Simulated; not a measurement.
# V_O (site 1) in ZnP2O6 (C2/c): charge-transition levels and formation energies, part 2 of 2

Wanted: the transition levels of a vacancy in ZnP2O6 (C2/c), from a cell of 72 host atoms with 1 O taken out.

Place-levels on PBEsol runs: charge-transition levels and formation energies with image-charge correction and potential alignment at the atomic sites.

So far. Step 3 (Placing the levels, PBEsol): Under PBEsol the gap is 4.82 eV, (+2/+1) 1.07, (+1/0) 0.79, (0/−1) 5.07 (outside the gap) eV; the steps are inverted, so the lowest state changes at (+2/0) 0.93 eV.

## 4. Effect of the sampling

The relaxations' own energies give the levels at their sampling, for comparison.

File levels.relax_mesh.yaml:

```yaml
host:
  run: host.relax.run
  levels_from: { run: edges.relax.run }
states: [qm1_M1.relax.run, q0.relax.run, qp1_M1.relax.run, qp2.relax.run]
chemical_potentials:
  O:
    energy: -558.282649
    dataset: "<sha256 of the dataset>"
```

Run with:

```console
$ dft place-levels levels.relax_mesh.yaml -- --threads 4 --pin off --max-ram 7536MiB
```

Numbers of over 12 decimals in the logs are rounded to 6 here.

Log:

```text
[...]
(0/-1) 5.058 eV above the valence edge, in the conduction band
[...]
formation energy of charge +2: +2.151 eV with the Fermi level at the valence edge
formation energy of charge +1: +3.220 eV with the Fermi level at the valence edge
formation energy of charge 0: +4.005 eV with the Fermi level at the valence edge
formation energy of charge -1: +9.064 eV with the Fermi level at the valence edge
  edges by pbesol of host.levels_from (edges.relax.run), its mesh sampled to repeats of 29.96 Å (the valence edge +0.045 eV and the conduction edge -0.389 eV from those of the host's own run), gap 4.823 eV; the host is sampled to repeats of 10.20 Å
[... the lines on each state left out ...]
```

Run time: 0.13 s. Hardware: 4 threads of Arm Neoverse V2, shared host.

Levels between neighbouring charges, in eV above the valence top:

|  | gap (eV) | (+2/+1) | (+1/0) | (0/−1) |
| --- | --- | --- | --- | --- |
| one point at (¼, ¼, ¼) | 4.82 | 1.07 | 0.79 | 5.06 |
| a 2×2×2 shifted mesh | 4.82 | 1.07 | 0.79 | 5.07 |

Going from one point at (¼, ¼, ¼) to a 2×2×2 shifted mesh moves the levels that carry no band-filling term by up to 0.01 eV and formation energies against the elements by up to 0.02 eV.

## 5. Placing the levels, LDA

LDA on the same structure is run to see how far the result rests on the functional, though not on the errors that semilocal functionals share; the sampling changes too, to one point at (¼, ¼, ¼), so differences hold both changes.

File qm1_M1.lda/input.yaml:

```yaml
crystal:
  checkpoint: "../qm1_M1.relax.run"
  host: checkpoint
total_charge: -1
basis:
  ecutwfc: 420
  xc_grid: 2
hamiltonian:
  xc: lda
kpoints:
  mp_grid: { grid: [1, 1, 1], shift: [0.25, 0.25, 0.25] }
magnetization:
  spin_polarized: true
  initial_magnetization: 1
  spin_locking: { lock_magnetization: hard }
scf:
  occupations: { method: fermi_dirac, width: 0.01 }
  max_iter: 100
output:
  forces: true
  eigenvalues: true
  charged_corrections:
    epsilon: [2.92, 3.0, 2.95]
    static_epsilon: [[6.07, 0.0, -0.33], [0.0, 7.97, 0.0], [-0.33, 0.0, 7.91]]
    defect_position: [0.479477, 0.676018, 0.447377]
checkpoint:
  write: "../qm1_M1.lda.run"
  compress: false
  write_wavefunctions: false
  write_every: 100000
```

It took 45 s on 4 threads; peak memory 2.6 GiB; 2.9 min of CPU time.

File levels.lda.yaml:

```yaml
host:
  run: host.lda.run
  levels_from: { run: edges.lda.run }
states: [qm1_M1.lda.run, q0.lda.run, qp1_M1.lda.run, qp2.lda.run]
geometry_from:
  qm1_M1.lda.run: qm1_M1.relax.run
  q0.lda.run: q0.relax.run
  qp1_M1.lda.run: qp1_M1.relax.run
  qp2.lda.run: qp2.relax.run
  host.lda.run: host.relax.run
chemical_potentials:
  O:
    energy: -552.351713
    dataset: "<sha256 of the dataset>"
```

Run with:

```console
$ dft place-levels levels.lda.yaml -- --threads 4 --pin off --max-ram 7536MiB
```

Log:

```text
[...]
(0/-1) 5.201 eV above the valence edge, in the conduction band
[...]
formation energy of charge +2: +2.455 eV with the Fermi level at the valence edge
formation energy of charge +1: +3.676 eV with the Fermi level at the valence edge
formation energy of charge 0: +4.525 eV with the Fermi level at the valence edge
formation energy of charge -1: +9.726 eV with the Fermi level at the valence edge
  edges by lda of host.levels_from (edges.lda.run), its mesh sampled to repeats of 29.96 Å (the valence edge +0.047 eV and the conduction edge -0.385 eV from those of the host's own run), gap 4.791 eV; the host is sampled to repeats of 10.20 Å
[... the lines on each state left out ...]
```

The job ended after 0.21 s (4 threads).

Under LDA the gap is 4.79 eV, (+2/+1) 1.22, (+1/0) 0.85, (0/−1) 5.20 (outside the gap) eV; the steps are inverted, so the lowest state changes at (+2/0) 1.04 eV.

## 6. What a wrong or other choice does

A choice is tested by changing it alone.

levels.try1.yaml is levels.point.yaml with these lines changed:

```diff
-epsilon: [2.92, 3.0, 2.95]
-static_epsilon:
-  - [6.07, 0.0, -0.33]
-  - [0.0, 7.97, 0.0]
-  - [-0.33, 0.0, 7.91]
+epsilon: 500.0
+static_epsilon: 500.0
```

Run with:

```console
$ dft place-levels levels.try1.yaml -- --threads 4 --pin off --max-ram 7536MiB
```

Log:

```text
[...]
(0/-1) 4.865 eV above the valence edge, in the conduction band
[...]
formation energy of charge +2: +1.200 eV with the Fermi level at the valence edge
formation energy of charge +1: +3.031 eV with the Fermi level at the valence edge
formation energy of charge 0: +4.015 eV with the Fermi level at the valence edge
formation energy of charge -1: +8.880 eV with the Fermi level at the valence edge
vertical -1 to 0: no energy, since no alignment is typed
vertical +1 to 0: no energy, since no alignment is typed
vertical +2 to 0: no energy, since no alignment is typed
[...]
[... the lines on each state left out ...]
```

Elapsed: 0.36 s, on 4 threads of Arm Neoverse V2, shared host.

The change: a very large dielectric constant, which removes the point-charge term and changes the alignment.

Levels in eV above the valence top; the changed ones are not the defect's:

|  | gap (eV) | (+2/+1) | (+1/0) | (0/−1) |
| --- | --- | --- | --- | --- |
| changed | 4.82 | 1.83 | 0.98 | 4.87 |
| as set up | 4.82 | 1.07 | 0.79 | 5.07 |

The largest shift is 0.76 eV.

## 7. Side by side

Levels between neighbouring charges, in eV above each run's own valence top:

|  | gap (eV) | (+2/+1) | (+1/0) | (0/−1) | CPU time a state at this stage (restarts are quicker than cold starts) |
| --- | --- | --- | --- | --- | --- |
| PBEsol, 2×2×2 shifted mesh | 4.82 | 1.07 | 0.79 | 5.07 | 7.3 min |
| LDA on PBEsol structures, (¼, ¼, ¼) | 4.79 | 1.22 | 0.85 | 5.20 | 2 min |

## 8. Summary of results

| Item | Value |
| --- | --- |
| gap of the host | 4.82 eV (PBEsol) |
| level (plus 2/plus 1) | 1.07 eV above the valence top, not a change between lowest states |
| level (plus 1/0) | 0.79 eV above the valence top, not a change between lowest states |
| level (0/minus 1) | 5.07 eV above the valence top, past the conduction bottom |
| level (plus 2/0) | 0.93 eV above the valence top |
| lowest of the charges placed, just above the valence top (0.02 eV) | +2 |
| lowest of the charges placed, just below the conduction bottom (0.02 eV) | 0 |
| lowest formation energy at mid-gap of the charges run, elemental references | 4.02 eV |

In words: Of the charges placed (−1, 0, +1 and +2), the lowest changes at 0.93 eV (+2/0) above the valence top, in a gap of 4.82 eV. (+2/0) passes over charge +1, which lies 0.14 eV above the two there; a lower structure or spin state of it, if missed, would change that. Charges above +2 were not placed, so these runs say nothing of levels that involve them. States placed: +2 at 0 μB; +1 at 1 μB; 0 at 0 μB; −1 at 1 μB. Other spin states or structures, where not listed, weren't placed. Going from one point at (¼, ¼, ¼) to a 2×2×2 shifted mesh moves the levels that carry no band-filling term by up to 0.01 eV and formation energies against the elements by up to 0.02 eV. Keep in mind: PBEsol makes the gap too small and tends to spread out bound carriers; where a gas molecule sets a chemical potential or the host's formation energy, its binding is uncorrected.

[Logs are printed without paths, hosts, clocks, repeated set-up lines and the standing remarks that a program may print on its own settings, such as how far it seeks lower states.]

[Hosts, paths, dates, database ids (printed as entryN), source tags and the programs' standing remarks are cut or masked in the printed files.]

[Where a table of states has a column of steps, it counts the stored structures, which are thinned; the runs took as many ionic steps or more.]

[A defect's name tells the site on which it was built; relaxed atoms can leave that site.]

[For some hosts the program warned that the k-mesh of the response run may be too coarse for force constants and the static dielectric constant; such warnings are not shown here.]
